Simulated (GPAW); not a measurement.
# Polarisability and absorbance of two-dimensional WI2O2

Aim: how much light one layer of WI2O2 absorbs, and at which energies. The cell given below was relaxed beforehand with the unnamed code.

Method: DFT, PBE, plane-wave PAW (GPAW data sets), scalar-relativistic, RPA, optical limit, in GPAW 26.7.0.

### 1. The structure

The cell holds 5 atoms: 1 W, 2 I and 2 O. Cell: a = 3.820 Å, b = 3.821 Å, c = 21.345 Å, α = 90.0°, β = 90.0°, γ = 90.0°. It derives from WI2O2. One layer cut from layered WI2O2. Vacuum lies along c.

### 2. Ground state

The self-consistent density comes first; it also tells whether there is a gap, which decides the occupations and the need for a Drude term.

This step: DFT, PBE, plane-wave PAW (GPAW data sets), scalar-relativistic, ground state (GPAW 26.7.0).

gs.py reads:

```python
from ase import Atoms
from ase.dft.bandgap import bandgap
from gpaw import GPAW, PW, FermiDirac

atoms = Atoms(['W', 'I', 'I', 'O', 'O'],
              cell=[[3.82047458, 0.00000000, 0.00000000],
                    [0.00000000, 3.82053830, 0.00000000],
                    [0.00000000, 0.00000000, 21.34500075]],
              scaled_positions=[[1.00000000, 0.00000000, 0.50000000],
                                [0.00000000, 0.00000000, 0.62754709],
                                [0.00000000, 1.00000000, 0.37245291],
                                [0.50000000, 0.00000000, 0.50000000],
                                [1.00000000, 0.50000000, 0.50000000]],
              pbc=[True, True, False])
atoms.calc = GPAW(mode=PW(500), xc='PBE', kpts={'size': (6, 6, 1), 'gamma': True},
                  occupations=FermiDirac(0.05), maxiter=150, txt='gs.txt')
print('energy (eV)', atoms.get_potential_energy())
print('Fermi level (eV)', atoms.calc.get_fermi_level())
print('valence electrons', atoms.calc.get_number_of_electrons())
print('gap (eV)', bandgap(atoms.calc, output=None)[0])
print('direct gap (eV)', bandgap(atoms.calc, direct=True, output=None)[0])
atoms.calc.write('gs.gpw')
```

Launch:

```sh
$ OMP_NUM_THREADS=1 python gs.py
```

Numbers of over 12 decimals in the logs are rounded to 6 here.

The program printed:

```text
__  _  _
 | _ |_)|_||  |
 |__||  | ||/\| - 26.7.0

Versions:
  Python: 3.12.14
  ASE:    3.29.0
  Numpy:  2.5.5
  Scipy:  1.18.1
  Libxc:  7.0.0

Input parameters:
  mode=PW(ecut=500.0),
  kpts=MonkhorstPack(size=(6, 6, 1), gamma=True),
  maxiter=150,
  occupations=Occupations(name='fermi-dirac', width=0.05, fixmagmom=False),
  xc=XC(name='PBE')

Diagonalizing LCAO Hamiltonian
Converting LCAO to pw mode
   .--------.
  /|        |
 * |        |
 | |        |
 | |        |
 | |        |
 | |        |
 | |        |
 | |        |
 | |        |
 | |        |
 | |        |
 I |        |
 | |        |
 |O|        |
 W |  O     |
 | |        |
 | |        |
 I |        |
 | |        |
 | |        |
 | |        |
 | |        |
 | |        |
 | |        |
 | |        |
 | .--------.
 |/        /
 *--------*

Atoms  # Å, Bohr magnetons
|   | symbol |        x |        y |         z |    initial magnetic moments |
| 0 |      W | 3.820475 | 0.000000 | 10.672500 | ( 0.0000,  0.0000,  0.0000) |
| 1 |      I | 0.000000 | 0.000000 | 13.394993 | ( 0.0000,  0.0000,  0.0000) |
| 2 |      I | 0.000000 | 3.820538 |  7.950008 | ( 0.0000,  0.0000,  0.0000) |
| 3 |      O | 1.910237 | 0.000000 | 10.672500 | ( 0.0000,  0.0000,  0.0000) |
| 4 |      O | 3.820475 | 1.910269 | 10.672500 | ( 0.0000,  0.0000,  0.0000) |

Unit cell  # Å
| periodic |        x |        y |         z |   lengths |    angles |
|      yes | 3.820475 | 0.000000 |  0.000000 |  3.820475 | 90.000000 |
|      yes | 0.000000 | 3.820538 |  0.000000 |  3.820538 | 90.000000 |
|       no | 0.000000 | 0.000000 | 21.345001 | 21.345001 | 90.000000 |

Number of symmetries: 8
Symmetry operations  # r_c * U_cc + t_c -> r_c
|   | kind |            matrix            |
| 0 |  E   |  1, 0, 0,  0, 1, 0,  0, 0, 1 |
| 1 |  σ   |  1, 0, 0,  0, 1, 0,  0, 0,-1 |
| 2 |  σ   |  1, 0, 0,  0,-1, 0,  0, 0, 1 |
| 3 |  C2  |  1, 0, 0,  0,-1, 0,  0, 0,-1 |
| 4 |  σ   | -1, 0, 0,  0, 1, 0,  0, 0, 1 |
| 5 |  C2  | -1, 0, 0,  0, 1, 0,  0, 0,-1 |
| 6 |  C2  | -1, 0, 0,  0,-1, 0,  0, 0, 1 |
| 7 |  i   | -1, 0, 0,  0,-1, 0,  0, 0,-1 |

BZ-sampling:
  Number of BZ points: 36
  Number of IBZ points: 16

  Monkhorst-Pack size: [6, 6, 1]
  Monkhorst-Pack shift: [0.083333, 0.083333, 0.0]

K-points  # in reciprocal-cell coordinates
|     |                                coordinates |     weight |
|   0 | (  0.00000000,   0.00000000,   0.00000000) | 0.02777778 |
|   1 | (  0.00000000,   0.16666667,   0.00000000) | 0.05555556 |
|   2 | (  0.00000000,   0.33333333,   0.00000000) | 0.05555556 |
|   3 | (  0.00000000,   0.50000000,   0.00000000) | 0.02777778 |
|   4 | (  0.16666667,   0.00000000,   0.00000000) | 0.05555556 |
|   5 | (  0.16666667,   0.16666667,   0.00000000) | 0.11111111 |
|   6 | (  0.16666667,   0.33333333,   0.00000000) | 0.11111111 |
|   7 | (  0.16666667,   0.50000000,   0.00000000) | 0.05555556 |
|   8 | (  0.33333333,   0.00000000,   0.00000000) | 0.05555556 |
|   9 | (  0.33333333,   0.16666667,   0.00000000) | 0.11111111 |
| ... |                                            |            |
|  15 | (  0.50000000,   0.50000000,   0.00000000) | 0.02777778 |

Plane wave coefficients: 7946
Cutoff: 500.0 eV

Spin-components: 1 (collinear spins)
Bands:           28
Projectors:      26
Spin-degeneracy: 2
Datatype:        complex128

Parallelization:
  kpt:    1
  domain: 1
  band:   1

Density:
  Valence electrons: 40.0
  Components: 1
  Grid points: [ 20  20 112]
  Charge: 0.0  # |e|

Potential:
  Grid points: [ 20  20 112]

species:
  W:
    name:    Tungsten
    id:
    Z:       74.0
    valence: 14
    core:    60
    charge:  0.0  # [|e|]
    compensation charges:
      type: gauss
      rc: 0.40  # [Å]
      lmax: 2
    cutoffs:
      filter: 2.36  # [Å]
      core: 3.02  # [Å]
    projectors
    | kind |    occ | energy [eV] | rcut [Å] |
    |   5s |  2.000 |     -78.830 |    1.344 |
    |   6s |  2.000 |      -5.697 |    1.344 |
    |   5p |  6.000 |     -43.233 |    1.355 |
    |   6p |  0.000 |      -1.367 |    1.355 |
    |   5d |  4.000 |      -4.494 |    1.228 |
    |    d |        |      22.717 |    1.228 |

    Using partial waves for W as LCAO basis

  I:
    name:    Iodine
    id:
    Z:       53.0
    valence: 7
    core:    46
    charge:  0.0  # [|e|]
    compensation charges:
      type: gauss
      rc: 0.37  # [Å]
      lmax: 2
    cutoffs:
      filter: 2.06  # [Å]
      core: 2.90  # [Å]
    projectors
    | kind |    occ | energy [eV] | rcut [Å] |
    |   5s |  2.000 |     -17.382 |    1.164 |
    |   5p |  5.000 |      -7.088 |    1.164 |
    |    s |        |       9.829 |    1.164 |
    |    p |        |      20.123 |    1.164 |
    |    d |        |       0.000 |    1.164 |

    Using partial waves for I as LCAO basis

  O:
    name:    Oxygen
    id:
    Z:       8.0
    valence: 6
    core:    2
    charge:  0.0  # [|e|]
    compensation charges:
      type: gauss
      rc: 0.21  # [Å]
      lmax: 2
    cutoffs:
      filter: 1.17  # [Å]
      core: 0.83  # [Å]
    projectors
    | kind |    occ | energy [eV] | rcut [Å] |
    |   2s |  2.000 |     -23.961 |    0.688 |
    |   2p |  4.000 |      -9.029 |    0.598 |
    |    s |        |       3.251 |    0.688 |
    |    p |        |      18.182 |    0.598 |
    |    d |        |       0.000 |    0.619 |

    Using partial waves for O as LCAO basis

Reference energy: -829934.967590  # eV

eigensolver:
  PPCG
  Converge bands: occupied
  niter=2

density mixing:
  MSR1-Mixer
  Pratt-step length: 0.05
  Maximum mixing coefficient: 0.75
  Old densities: 10
  SVD Regularization: 0.005
  Good broyden scale: 1.0
  Trust region scale: 1.0
  Backstep threshold: 4.0
  History deletion threshold: 6.0
  Fourier metric: weight=20.0, sigma=0.015

occupation numbers:
  Fermi-Dirac:
    width: 0.0500  # eV

poisson solver:
  ecut: 4000.0  # eV

xc functional:
  name: PBE with 2 nearest neighbor stencil

convergence criteria:
- Maximum [total energy] change in last 3 cyles: 0.0005 eV / valence electron
- Maximum integral of absolute [dens]ity change: 0.0001 electrons / valence electron
- Maximum integral of absolute [eigenst]ate change: 4e-08 eV^2 / valence electron
maximum number of iterations: 150

SCF iterations
|iter     |      energy | eigst |  dens |
|iter:   1||  -34.480149 | -0.25 |       |
|iter:   2||  -33.108636 | -1.61 | -0.95 |
|iter:   3||  -30.803276 | -0.66 | -1.02 |
|iter:   4||  -30.562066 | -1.70 | -1.33 |
|iter:   5||  -30.412382 | -2.29 | -1.45 |
|iter:   6||  -30.392524 | -2.81 | -1.73 |
|iter:   7||  -30.392029 | -3.88 | -2.53 |
|iter:   8||  -30.391786c| -4.51 | -2.83 |
|iter:   9||  -30.391787c| -5.17 | -3.61 |
|iter:  10||  -30.391786c| -5.63 | -3.87 |
|iter:  11||  -30.391786c| -6.08 | -4.17c|
|iter:  12||  -30.391786c| -6.49 | -4.95c|
|iter:  13||  -30.391786c| -6.89 | -5.42c|
|iter:  14||  -30.391786c| -7.28 | -6.11c|
|iter:  15||  -30.391786c| -7.57c| -6.63c|

Converged in 15 steps
SCF loop duration: 60.415 s (4.028 s/step)
Energy contributions relative to reference atoms: (reference = -829934.967590)

Energy contributions:
  Kinetic:          17.906860
  Coulomb:         -23.877037
  Zero:              0.181285
  External:          0.000000
  Xc:              -24.599415
  Entropy:          -0.006958
  Spinorbit:         0.000000
  ----------------------------
  Free energy:     -30.395266
  Extrapolated:    -30.391786

dipole moment: (-62.526432, -62.527471, 0.000213)  # |e|*Ang

Fermi level: -1.545
Eigenvalues  # (at kpt = [0.000, 0.000, 0.000])
| band index |      eig [eV] | occ [0-2] |
|          0 |       -77.224 |     2.000 |
|        ... |               |           |
|         13 |        -4.281 |     2.000 |
|         14 |        -4.281 |     2.000 |
|         15 |        -3.311 |     2.000 |
|         16 |        -3.246 |     2.000 |
|         17 |        -3.246 |     2.000 |
|         18 |        -2.162 |     2.000 |
|         19 |        -1.894 |     1.998 |
|         20 |        -1.894 |     1.998 |
|         21 |        -0.924 |     0.000 |
|         22 |        -0.924 |     0.000 |
|         23 |         0.776 |     0.000 |
|         24 |         2.712 |     0.000 |
|         25 |         3.174 |     0.000 |
|         26 |         3.235 |     0.000 |
|         27 |         3.843 |     0.000 |

No gap
No difference between direct/indirect transitions
vacuum-level: 3.679  # V

--- standard output ---
energy (eV) -30.391786
Fermi level (eV) -1.544732
valence electrons 40.0
gap (eV) 0.0
direct gap (eV) 0.0
```

Run time: 63 s. Hardware: 1 thread of Arm Neoverse V2, shared host; peak memory 0.3 GiB.

Numbers from this step:

| Quantity | Value |
| --- | --- |
| energy | -30.39 eV |
| Fermi energy | -1.545 eV |
| electrons | 40 |

There are states at the Fermi level within the smearing, so the occupations stay smeared and the carriers get a Drude term.

### 3. Bands for the response

The response needs many more empty bands than the density does.

This step: DFT, PBE, plane-wave PAW (GPAW data sets), scalar-relativistic, bands at fixed density (GPAW 26.7.0).

nscf.py reads:

```python
from ase.dft.bandgap import bandgap
from gpaw import GPAW, FermiDirac

calc = GPAW('gs.gpw').fixed_density(kpts={'size': (14, 14, 1), 'gamma': True}, nbands=50, convergence={'bands': 44},
                                    occupations=FermiDirac(0.05), txt='nscf.txt')
print('gap (eV)', bandgap(calc, output=None)[0])
print('direct gap (eV)', bandgap(calc, direct=True, output=None)[0])
calc.write('full.gpw', mode='all')
```

Launch:

```sh
$ OMP_NUM_THREADS=1 python nscf.py
```

The program printed:

```text
Diagonalizing LCAO Hamiltonian
Converting LCAO to pw mode
convergence criteria:
- Maximum integral of absolute [eigenst]ate change: 4e-08 eV^2 / valence electron
maximum number of iterations: 150

SCF iterations
|iter     |      energy | eigst |  dens |
|iter:   1||             | +2.97 |       |
|iter:   2||             | +1.52 |       |
|iter:   3||             | +0.55 |       |
|iter:   4||             | -0.46 |       |
|iter:   5||             | -1.42 |       |
|iter:   6||             | -2.25 |       |
|iter:   7||             | -3.01 |       |
|iter:   8||             | -3.69 |       |
|iter:   9||             | -4.38 |       |
|iter:  10||             | -4.99 |       |
|iter:  11||             | -5.60 |       |
|iter:  12||             | -6.23 |       |
|iter:  13||             | -6.82 |       |
|iter:  14||             | -7.42c|       |
SCF steps: 14
  __  _  _
 | _ |_)|_||  |
 |__||  | ||/\| - 26.7.0

Versions:
  Python: 3.12.14
  ASE:    3.29.0
  Numpy:  2.5.5
  Scipy:  1.18.1
  Libxc:  7.0.0

Input parameters:
  mode=PW(ecut=500.0),
  convergence={'bands': 44},
  gpts=array([ 20,  20, 112]),
  kpts=MonkhorstPack(size=(14, 14, 1), gamma=True),
  maxiter=150,
  nbands=50,
  occupations=Occupations(name='fermi-dirac', width=0.05, fixmagmom=False),
  parallel={},
  xc=XC(name='PBE')

--- standard output ---
gap (eV) 0.0
direct gap (eV) 0.0
```

Elapsed: 6.2 min, on 1 thread; peak memory 0.78 GiB.

### 4. Dielectric function, RPA

Local fields let the induced charge screen the field inside the cell, which as a rule lowers ε, most along directions where the density is uneven.

This step: DFT, PBE, plane-wave PAW (GPAW data sets), scalar-relativistic, RPA, optical limit (GPAW 26.7.0).

df.py reads:

```python
from gpaw.response.df import DielectricFunction

df = DielectricFunction('full.gpw', frequencies={'type': 'nonlinear', 'domega0': 0.03, 'omega2': 8},
                        ecut=30,
                        eta=0.05,
                        nbands=44,
                        truncation='2D',
                        rate=0.2,
                        txt='df.txt')
for direction in ['x', 'y', 'z']:
    df.get_polarizability(xc='RPA', direction=direction, filename=f'df_{direction}.csv')
```

Launch:

```sh
$ OMP_NUM_THREADS=1 python df.py
```

The program printed:

```text
Using integrator: PointIntegrator
NonLinearFrequencyDescriptor(from 0.000 to 89.957 eV, 531 points)
Nonperiodic BCs:  [False False  True]
Using integrator: PointIntegrator
NonLinearFrequencyDescriptor(from 0.000 to 89.957 eV, 531 points)
Nonperiodic BCs:  [False False  True]
Using integrator: PointIntegrator

Calculating chi0 body with:
    Ground state adapter containing:
    Number of spins: 1
    Number of kpoints: 196
    Number of irreducible kpoints: 64
    Number of completely occupied states: 18
    Number of partially occupied states: 23

    Linear response parametrization:
    q_c: [0.0, 0.0, 0.0]
    Number of frequency points: 531
    Planewave cutoff: 30.0
    Number of bands: 44
    Number of planewaves: 123
    Broadening (eta): 0.05

Integrating chi0 body.

Symmetries of q_c:
    Direct symmetries (Uq -> q): 8
    Indirect symmetries (TUq -> q): 0
In total 8 allowed symmetries.

64 groups of equivalent kpoints. 67.346939% reduction.

Integral kind: spectral function

Calculating chi0 optical extensions with:
    Ground state adapter containing:
    Number of spins: 1
    Number of kpoints: 196
    Number of irreducible kpoints: 64
    Number of completely occupied states: 18
    Number of partially occupied states: 23

    Linear response parametrization:
    Number of frequency points: 531
    Planewave cutoff: 30.0
    Number of bands: 44
    Number of planewaves: 123
    Broadening (eta): 0.05
Integrating chi0 head and wings.

Symmetries of q_c:
    Direct symmetries (Uq -> q): 8
    Indirect symmetries (TUq -> q): 0
In total 8 allowed symmetries.

64 groups of equivalent kpoints. 67.346939% reduction.

Integral kind: spectral function wings

Calculating drude chi0 with:
    Number of frequency points:531
    Plasma frequency decay rate: 0.2 eV

    Ground state adapter containing:
    Number of spins: 1
    Number of kpoints: 196
    Number of irreducible kpoints: 64
    Number of completely occupied states: 18
    Number of partially occupied states: 23

Symmetries of q_c:
    Direct symmetries (Uq -> q): 8
    Indirect symmetries (TUq -> q): 0
In total 8 allowed symmetries.

64 groups of equivalent kpoints. 67.346939% reduction.

Integral kind: intraband
Plasma frequency:
[[0.59+0.j 0.  +0.j 0.  +0.j]
 [0.  +0.j 0.59-0.j 0.  +0.j]
 [0.  +0.j 0.  +0.j 0.  -0.j]]
```

The job ended after 64 s (1 thread; peak memory 0.72 GiB).

The absorbance of the free sheet, E ∥ x or y has structure finer than the step of the table below, so its rows give means over 0.2 eV, whole bins alone (the curve runs from 0.619 to 7.15 eV). Peaks (eV: height): 1.59: 26.3, 1.99: 17.5, 3.26: 5.39, 4.07: 5.65, 5.37: 7.00.

Sum at mesh points, not converged in k. The absorbance of the free sheet, E ∥ x or y by photon energy; means over each step:

```tsv
photon energy (eV)	absorbance of the free sheet, E ∥ x or y (%)
0.8	0.413
1.0	0.439
1.2	0.902
1.4	4.08
1.6	19.9
1.8	9.71
2.0	14.7
2.2	7.53
2.4	2.24
2.6	1.77
2.8	2.57
3.0	3.07
3.2	4.02
3.4	2.89
3.6	2.13
3.8	1.98
4.0	3.88
4.2	3.38
4.4	2.23
4.6	2.98
4.8	5.19
5.0	4.39
5.2	4.29
5.4	6.13
5.6	4.85
5.8	4.36
6.0	4.26
6.2	3.40
6.4	3.37
6.6	3.57
6.8	4.73
7.0	5.73
```

The Im polarisability per area has structure finer than the step of the table below, so its rows give means over 0.2 eV, whole bins alone (the curve runs from 0.619 to 7.15 eV). Peaks (eV: height): E ∥ x or y 1.59: 36.6, 1.95: 17.3; E ∥ z 2.02: 0.0684, 2.70: 0.0957.

Sum at mesh points, not converged in k. Table of Im polarisability per area by photon energy; means over each step:

```tsv
photon energy (eV)	E ∥ x or y (Å)	E ∥ z (Å)
0.8	0.817	6.6e-4
1.0	0.690	0.00145
1.2	1.18	0.00587
1.4	4.80	0.00437
1.6	25.7	0.00271
1.8	9.47	0.00584
2.0	13.8	0.0393
2.2	5.94	0.0173
2.4	1.51	0.0148
2.6	1.09	0.0409
2.8	1.47	0.0331
3.0	1.66	0.00535
3.2	2.05	0.00373
3.4	1.39	0.00458
3.6	0.954	0.00727
3.8	0.834	0.0103
4.0	1.59	0.0103
4.2	1.31	0.0107
4.4	0.819	0.0125
4.6	1.05	0.0171
4.8	1.79	0.0231
5.0	1.45	0.0269
5.2	1.35	0.0260
5.4	1.91	0.0232
5.6	1.43	0.0216
5.8	1.24	0.0137
6.0	1.16	0.0147
6.2	0.894	0.0228
6.4	0.856	0.0378
6.6	0.881	0.105
6.8	1.15	0.190
7.0	1.37	0.190
```

### 5. Summary of results

What this shows: At this level (PBE, RPA) the WI2O2 sheet is metallic or nearly so and absorbs 5.5 % of green light at normal incidence. The carriers' damping of 0.2 eV is typed, not computed; it shapes the response at the lowest energies. The run has no spin polarisation; magnetic order or correlation, untested here, could change the spectrum. Spin-orbit coupling is left out although heavy atoms are present. The curves end at 7 eV, about where the summed bands run out. GPAW gives the polarisability directly, with the Coulomb interaction cut off across the sheet. In this version of GPAW the matrix elements of the optical limit are incomplete, which can lower ε − 1 by up to a tenth where first-row anions or d states rule, and shift it by more in d metals. GPAW's carrier term has the form −ωp²/(ω + i·rate)², which damps like twice the rate and fails at low energy, so the curves leave the lowest energies out. The sum runs over mesh points 0.12 Å⁻¹ apart with no interpolation, so peaks are partly noise of the mesh, and the Drude plasma energy, a sum over the Fermi surface, isn't converged.

[Machine, clock and banner lines and Python warnings are left out of the logs.]

[Logs are printed without paths, hosts, clocks, repeated set-up lines and the standing remarks that a program may print on its own settings, such as how far it seeks lower states.]

[Hosts, paths, dates, database ids (printed as entryN), source tags and the programs' standing remarks are cut or masked in the printed files.]
